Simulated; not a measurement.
# Monolayer GaS, strain +1 %: surface electronic structure, part 2 of 3

Wanted: the bands by layer, the work function or ionisation potential, and valence spectra of monolayer GaS, strain +1 %.

DFT, PBEsol, plane-wave PAW, scalar-relativistic; PAW set soft_1.

So far, gap on the k-mesh (eV): step 2 (the crystal that the slab is cut from) 1.46.

## (4) Layer-resolved bands, DOS and potential

The main run: bands along the zone's path, the projected DOS and the planar potential.

File input.yaml:

```yaml
crystal:
  lattice:
    - [3.6208500002, 0.0, 0.0]
    - [-1.8104250001, 3.1357480835, 0.0]
    - [0.0, 0.0, 19.65]
  atoms:
    - { symbol: S, position: [0.6666666667, 0.3333333333, 0.6155449962] }
    - { symbol: Ga, position: [0.3333333333, 0.6666666667, 0.5617259196] }
    - { symbol: Ga, position: [0.3333333333, 0.6666666667, 0.4382740804] }
    - { symbol: S, position: [0.6666666667, 0.3333333333, 0.3844550038] }
kpoints:
  mp_grid: { grid: [12, 12, 1] }
scf:
  occupations: { method: fermi_dirac, width: 0.02 }
  n_extra_bands: 8
hamiltonian:
  xc: pbesol
  pseudopotentials: { kind: paw, paw: { folder: soft_1 }, xc_functional: pbe }
output:
  forces: true
  write_potential: true
  volumetric_format: []
  dos:
    projected: true
    de: 0.05
    e_range: [-30, 12]
    method: { smearing: { sigma: 0.12, scheme: gaussian } }
  eigenstates:
    kpoints:
      - [0.33333333, 0.33333333, 0.0]
      - [0.31666667, 0.31666667, 0.0]
      - [0.3, 0.3, 0.0]
      - [0.28333333, 0.28333333, 0.0]
      - [0.26666667, 0.26666667, 0.0]
      - [0.25, 0.25, 0.0]
      # [... 40 more points ...]
      - [0.36666667, 0.26666667, 0.0]
      - [0.35, 0.3, 0.0]
    e_range: [-8.0, 6.0]
    unfold:
      supercell_matrix: [[1, 0, 0], [0, 1, 0], [0, 0, 1]]
      layers: { axis: 3, edges: [0.180893, 0.44282, 0.55718, 0.558365, 0.819107] }
```

Run with:

```bash
$ dft run input.yaml --threads 4 --pin off --max-ram 11264MiB --backend cpu --events-out ev --progress --plain --runs-dir out
```

Numbers of over 12 decimals in the logs are rounded to 6 here.

Log:

```text
[...]
Crystal: 4 atoms, lattice volume = 223.108 Å³
Basis set: ecut = 420 eV, 4289 PW (Γ), exchange–correlation on 50×50×270 points (8 copies of the dense FFT grid, shifted against one another)
Bands: 27, of which v1, the nominal top of the filled ones, is band 19 counted from 1 (18 counted from 0)
Symmetry: 12 space group operations
[...]
k-points: 19 of 144 (time reversal used)
[...]
SCF iter   1: F=—  HF=-9259.221833 eV  |F-HF|=—  |Δ(HF+E_count)|=         —  Δρ=2.62e-2  dr2=1.63e0  ethr=3.10e-3  ⟨swp⟩=9.1  Hψ=3141  notcnv=0
[...]
SCF iter   9: F=-9258.802497 eV  HF=-9258.802497 eV  |F-HF|=2.08e-9  |Δ(HF+E_count)|=  4.73e-11  Δρ=1.46e-6  dr2=5.59e-9  ethr=2.63e-10  ⟨swp⟩=18.8  Hψ=4323  notcnv=0
SCF 1 converged in 9 iterations: F = -9258.802497 eV  dr2 = 5.59e-9
[...]
SCF converged after 9 iterations
Free energy (F): -9258.802497 eV
[...]
Internal energy: -9258.802497 eV  (E = F + TS)
E sigma→0 (E₀):  -9258.802497 eV
Fermi energy:    -0.437049 eV
[...]
--- Forces (eV/Å), atoms counted from 1 ---
  atom   1  S      0.00000000    -0.00000000     0.03861733
  atom   2  Ga     0.00000000    -0.00000000     0.04702801
  atom   3  Ga     0.00000000    -0.00000000    -0.04702801
  atom   4  S      0.00000000    -0.00000000    -0.03861733
  max |Σ_I F_I| component: 1.85e-16 eV/Å
--- Band table (eV; the first three rows and the last of 19) ---
  k-point 0: bands = [... 15 lower, -2.6496, -2.5387, -2.5387, -1.7131, 0.6897, 1.6929, 3.4649, 3.4649, ... 4 higher]
  k-point 1: bands = [... 15 lower, -3.0184, -2.7624, -2.6376, -1.6369, 1.1152, 2.0746, 3.1430, 3.6093, ... 4 higher]
  k-point 2: bands = [... 15 lower, -3.7734, -3.0437, -2.8871, -1.6058, 1.7071, 2.0063, 3.3667, 3.9230, ... 4 higher]
  k-point 18: bands = [... 15 lower, -5.4992, -3.9009, -3.2163, -3.0513, 1.0490, 2.2857, 3.3583, 4.1947, ... 4 higher]
```

It took 9.8 s on 4 threads of Arm Neoverse V2, shared host; peak memory 0.55 GiB.

Numbers from this step:

| Quantity | Value |
| --- | --- |
| free energy | -9258.8025 eV |
| Fermi energy | -0.4370 eV |
| gap on the k-mesh | 2.288 eV |
| share of occupied states in no projected shell | 0.0033 of the occupied states in the window |
| ionisation potential, upper face | 6.169 eV |
| upper vacuum level less the lowest empty level (Kohn–Sham affinity) | 3.881 eV |
| ionisation potential, lower face | 6.169 eV |

A(k,E), total over k along the path and E. Zero: valence-band maximum.

Values in eV⁻¹, 12 rows by 16 columns, each cell a mean:
```
0.9 0.9 0.9 1.1 1.0 1.5 2.0 2.0 1.8 1.7 1.8 1.8 1.5 2.5 1.5 0.9
0.9 0.9 1.1 1.6 1.7 1.4 0.2 0.7 0.8 0.1 0.1 0.2 0.7 0.2 0.6 0.9
0.9 1.0 0.9 0.4 0.5 0.9 1.0 1.0 1.3 1.8 1.6 1.0 0.9 1.7 1.2 0.9
0.1 0.0 0.0 0.0 0.0 0.1 0.8 0.4 0.0 0.0 0.4 0.9 1.1 0.3 0.1 0.1
0.0 0.0 0.0 0.0 0.0 0.0 0.1 0.0 0.0 0.0 0.0 0.0 0.0 0.0 0.0 0.0
0.0 0.0 0.4 0.9 1.0 1.1 0.9 1.0 1.1 1.0 0.6 0.1 0.0 0.0 0.0 0.0
0.9 1.0 0.6 0.1 0.8 2.3 3.6 3.1 1.7 0.6 0.5 1.0 1.0 1.0 0.9 0.9
1.9 1.0 1.1 2.5 2.3 1.5 0.1 0.6 1.7 2.3 2.8 2.7 3.0 1.9 1.4 1.9
0.2 1.6 3.0 1.4 1.2 0.9 0.8 0.8 1.2 1.1 0.5 1.0 0.9 2.0 1.4 0.2
1.8 1.2 0.1 0.7 0.6 0.1 0.1 0.1 0.2 0.9 0.6 0.1 0.1 0.1 1.1 1.8
0.1 0.2 0.9 0.4 0.1 0.0 0.0 0.0 0.0 0.1 0.8 0.2 0.0 0.0 0.1 0.1
0.9 1.1 0.9 0.9 1.0 0.9 1.0 1.0 0.9 1.0 0.9 1.0 0.9 1.0 1.0 0.9
```
Columns: k along the path (Å⁻¹) from 0 to 2.74; rows upwards: E (eV) from -6.54 to 5.51.

A(k,E), top over k along the path and E. Zero: valence-band maximum.

Ten even steps from '_' (0.01 eV⁻¹) to '@' (2.08 eV⁻¹), each cell a mean:
```
________________..::::------::::--==++==::________::==______
........::..::::::..::::..::::::..______--++++++++++::......
..______......__..==..____________________________________..
....::::::--======..::::__::------::________________..::::..
____......________::....--....--::--==----..____..--::..____
....________________..::::::::______..::--==++++==::____....
____________________________________________________________
____________________________________________________________
____________________________________________________________
____________________________________________________________
__________..::::::::::::::::::::::::::..____________________
______::..__________::**@@##::__________::::________________
----..__________==##%%%%==%%@@##**==..______::::::::::::----
::::------::--**==++==______--++..--++%%%%##**##==----::::::
::::::____++##====--__________::==------::----==****--::::::
____..==%%--..--::__..........__..--________..::::::==______
..::--++::::::__----..........::--..--::::::______..--==::..
++==--______..--__________________::..________________::==++
__________..::______________________..::____________________
______..--..__________________________..::__________________
::----::____........__________........____--::....::::--::::
______..::..__________________________..::__..::::....______
```
Columns: k along the path (Å⁻¹) from 0 to 2.74; rows upwards: E (eV) from -6.54 to 5.51.

A(k,E), middle over k along the path and E. Zero: valence-band maximum.

Values in eV⁻¹, 12 rows by 16 columns, each cell a mean:
```
0.51 0.49 0.41 0.39 0.26 0.54 0.67 0.70 0.57 0.45 0.54 0.52 0.44 0.79 0.60 0.49
0.27 0.27 0.30 0.47 0.47 0.31 0.03 0.11 0.20 0.03 0.02 0.05 0.19 0.05 0.16 0.28
0.49 0.54 0.45 0.17 0.08 0.12 0.12 0.12 0.23 0.48 0.39 0.19 0.16 0.49 0.55 0.49
0.06 0.02 0.01 0.01 0.01 0.01 0.10 0.05 0.01 0.01 0.14 0.32 0.38 0.11 0.03 0.06
0.01 0.01 0.01 0.01 0.01 0.01 0.01 0.01 0.01 0.01 0.01 0.01 0.01 0.01 0.01 0.01
0.01 0.01 0.14 0.29 0.30 0.28 0.23 0.25 0.31 0.31 0.21 0.02 0.01 0.01 0.01 0.01
0.40 0.41 0.22 0.02 0.05 0.13 0.18 0.16 0.10 0.04 0.16 0.41 0.44 0.45 0.42 0.43
0.39 0.14 0.13 0.25 0.20 0.10 0.01 0.04 0.13 0.21 0.26 0.27 0.31 0.24 0.26 0.40
0.04 0.33 0.52 0.25 0.15 0.15 0.14 0.14 0.17 0.18 0.14 0.34 0.32 0.41 0.23 0.03
0.23 0.17 0.03 0.08 0.07 0.01 0.01 0.01 0.03 0.10 0.16 0.04 0.01 0.02 0.18 0.23
0.02 0.02 0.09 0.05 0.02 0.02 0.01 0.02 0.02 0.03 0.09 0.02 0.01 0.01 0.01 0.02
0.10 0.17 0.32 0.43 0.52 0.53 0.57 0.58 0.54 0.49 0.34 0.16 0.08 0.09 0.10 0.09
```
Columns: k along the path (Å⁻¹) from 0 to 2.74; rows upwards: E (eV) from -6.54 to 5.51.

Peaks of A(k,E) at the labelled points: for each region the eleven nearest the zero at most, each over 6 % of that point's highest, and the highest may be left out; weight and spread sum the levels within three half widths or 0.3 eV, so near peaks share levels. Peaks of the spectral function, the first 40 of 81 rows:

```
point  weight on  E (eV)  A (1/eV)  weight near the peak  rms spread of levels (eV)
    K      total   -5.86     6.353                     1                          0
    K      total   -4.32      6.41                     1                          0
    K      total    -3.9      6.46                     1                          0
    K      total    -2.3     6.398                     1                          0
    K      total   -1.62     6.938                     2                      0.082
    K      total   -1.46     6.885                     2                      0.082
    K      total    2.64     6.294                     1                          0
    K      total    3.88     6.379                     1                          0
    K      total    4.96     6.356                     1                          0
    K        top   -5.86     2.871                 0.452                          0
    K        top   -4.32     2.676                 0.417                          0
    K        top    -3.9     2.945                 0.457                          0
    K        top    -2.3     2.418                 0.378                          0
    K        top   -1.62     2.934                 0.661                      0.078
    K        top   -1.46     1.649                 0.661                      0.078
    K        top    2.64     1.355                 0.215                          0
    K        top    3.88     2.217                 0.348                          0
    K        top    4.96     1.315                 0.206                          0
    K     middle   -5.86     0.576                  0.09                          0
    K     middle   -4.32     1.019                  0.16                          0
    K     middle    -3.9     0.537                 0.082                          0
    K     middle    -2.3     1.509                 0.236                          0
    K     middle   -1.62      1.02                 0.668                      0.062
    K     middle   -1.46     3.565                 0.668                      0.062
    K     middle    2.64     3.532                 0.562                          0
    K     middle    3.88      1.88                 0.294                          0
    K     middle    4.96     3.695                 0.583                          0
    Γ      total   -6.08     6.372                     1                          0
    Γ      total   -3.28     6.351                     1                          0
    Γ      total   -1.04     14.62                     4                      0.055
    Γ      total   -0.94     14.85                     4                      0.055
    Γ      total   -0.12      6.42                     1                          0
    Γ      total    2.28     6.287                     1                          0
    Γ      total    3.28     6.165                     1                          0
    Γ      total    5.06      12.8                     2                          0
    Γ        top   -6.08     1.293                 0.203                          0
    Γ        top   -3.28     2.582                 0.407                          0
    Γ        top   -1.04     6.889                 1.899                      0.055
    Γ        top   -0.94     7.096                 1.899                      0.055
    Γ        top   -0.12     2.372                 0.368                          0
```

The DOS has structure finer than the step of the table below, so its rows give means over 1 eV, whole bins alone (the curve runs from -16.4 to 5.94 eV). Peaks (eV: height): total -14.2: 41.3, -2.3: 5.12, 5.5: 5.57; S 3p -3.4: 2.54, -3.0: 1.82, -2.3: 4.07, -1.9: 3.94; Ga 4p -3.4: 1.16, 2.9: 1.21, 4.8: 2.82, 5.4: 3.03; S 3s -14.5: 1.23, -11.7: 2.71, -6.0: 0.444, 4.9: 0.362; Ga 4s -6.8: 1.27, -6.0: 1.53, -3.4: 0.314, 3.5: 1.22.

The DOS by E, zero at the valence-band maximum; means over each step; values in states/eV/cell:

```
E (eV)  total     S 3p   Ga 4p     S 3s    Ga 4s    Ga 3d
   -15   1.19  0.00416  0.0208   0.0989  0.00455     1.07
   -14   18.8   0.0497  0.0763    0.273   0.0369     18.4
   -13   1.05   0.0193   0.174    0.556    0.174    0.127
   -12   2.67   0.0315   0.502     1.66    0.152    0.322
   -11  0.261  0.00101  0.0449    0.179  0.00332   0.0324
   -10      0        0       0        0        0        0
    -9      0        0       0        0        0        0
    -8      0        0       0        0        0        0
    -7  0.880    0.325  0.0441   0.0285    0.472  0.00321
    -6   2.02    0.750   0.332    0.176    0.740  0.00765
    -5  0.545    0.287  0.0543   0.0462    0.149  0.00301
    -4   1.19    0.701   0.305   0.0560    0.109  0.00515
    -3   2.72     1.77   0.716   0.0806    0.121   0.0111
    -2   4.01     3.26   0.589   0.0600   0.0624   0.0198
    -1   1.77     1.12   0.491   0.0182    0.122  0.00763
     0  0.866    0.600   0.162  0.00397   0.0754  0.00280
     1      0        0       0        0        0        0
     2  0.212   0.0495  0.0979   0.0264   0.0209   5.6e-4
     3   2.49    0.752   0.828    0.174    0.553  0.00479
     4   1.39    0.398   0.308   0.0666    0.518  0.00100
     5   3.40    0.519    1.84    0.191    0.171  0.00302
```

Sums over each group's atoms; a table of it gives point samples, which can step over narrow peaks. DOS of the group against E, zero at the valence-band maximum; 7 of 10 lines; values in states/eV:

```
E (eV)  layer 1: S 3p  other layers: S 3p  layer 2: Ga 4p  layer 3: Ga 4p  layer 1: S 3s  other layers: S 3s  layer 2: Ga 4s
   -15              0                   0          2.5e-6          2.5e-6         1.4e-5              1.4e-5               0
   -14         0.0315              0.0315          0.0199          0.0199         0.0355              0.0355          0.0148
   -13         0.0105              0.0105          0.0994          0.0994          0.310               0.310           0.102
   -12         0.0179              0.0179           0.254           0.254          0.814               0.814          0.0838
   -11              0                   0          1.2e-4          1.2e-4         5.1e-4              5.1e-4          2.3e-6
   -10              0                   0               0               0              0                   0               0
    -9              0                   0               0               0              0                   0               0
    -8              0                   0               0               0              0                   0               0
    -7          0.171               0.171          0.0242          0.0242        0.00760             0.00760           0.241
    -6          0.569               0.569           0.322           0.322          0.159               0.159           0.580
    -5          0.103               0.103          0.0200          0.0200         0.0161              0.0161          0.0537
    -4          0.255               0.255          0.0933          0.0933         0.0293              0.0293          0.0586
    -3          0.740               0.740           0.299           0.299         0.0228              0.0228          0.0378
    -2           1.80                1.80           0.288           0.288         0.0332              0.0332          0.0322
    -1          0.555               0.555           0.260           0.260        0.00998             0.00998          0.0666
     0          0.488               0.488           0.108           0.108        0.00142             0.00142          0.0550
     1              0                   0               0               0              0                   0               0
     2        0.00202             0.00202         0.00377         0.00377        0.00147             0.00147         0.00120
     3          0.422               0.422           0.498           0.498         0.0806              0.0806           0.283
     4          0.153               0.153          0.0589          0.0589        0.00942             0.00942           0.211
     5          0.307               0.307            1.02            1.02          0.122               0.122           0.111
```

Simulated valence spectra by photon energy, shown to 13 eV, since a deeper line would dwarf them at some energies; the 100 % can be that line's tail at the edge; this run's widths, added to any smearing of the DOS itself: Gaussian 0.1 eV, Lorentzian 0.2 eV. Intensity against binding energy, zero at the valence-band maximum; values in % of the maximum within 13 eV:

```
binding energy (eV)  21.2 eV  40.8 eV  1486.7 eV  5414.7 eV  9251.7 eV
               -1.0     1.29     1.24      0.747      0.493      0.455
               -0.5     3.01     2.65       1.51       1.05      0.986
                0.0     27.3     22.4       12.0       8.78       8.41
                0.5     22.5     18.7       11.1       8.99       8.81
                1.0     38.1     31.2       17.9       13.5       12.7
                1.5     60.0     48.6       24.1       14.3       11.9
                2.0     98.0     79.3       37.6       20.6       16.4
                2.5     80.0     64.8       32.7       19.3       15.9
                3.0     51.6     42.6       23.4       16.0       14.2
                3.5     59.2     50.8       30.6       24.3       23.0
                4.0     20.1     18.8       12.2       11.0       11.1
                4.5     10.2     11.2       8.23       8.86       9.61
                5.0     8.76     10.0       7.83       9.04       10.1
                5.5     15.7     17.8       14.7       18.4       20.9
                6.0     32.6     43.1       41.5       56.9       65.5
                6.5     14.7     21.3       21.9       32.4       38.5
                7.0     10.1     13.6       14.0       20.7       24.9
                7.5     1.37     2.61       2.47       2.61       2.94
                8.0    0.687     1.93       1.78       1.38       1.45
                8.5    0.458     1.89       1.74       1.11       1.08
                9.0    0.340     2.09       1.93       1.09       1.01
                9.5    0.268     2.50       2.33       1.26       1.14
               10.0    0.219     3.23       3.04       1.68       1.51
               10.5    0.184     4.70       4.48       2.73       2.49
               11.0        -     9.45       9.18       6.95       6.63
               11.5        -     68.6       68.3       67.2       66.9
               12.0        -     79.2       79.5       77.8       78.0
               12.5        -     58.8       59.2       52.7       52.7
```

[end of part 2 of 3]

[Logs are printed without paths, hosts, clocks, repeated set-up lines and the standing remarks that a program may print on its own settings, such as how far it seeks lower states.]

[Hosts, paths, dates, database ids (printed as entryN), source tags and the programs' standing remarks are cut or masked in the printed files.]

[Maps of the electrostatic potential energy from the program leave out the sawtooth potential of an applied field or a dipole correction, so their vacuum need not be flat; work functions include it.]
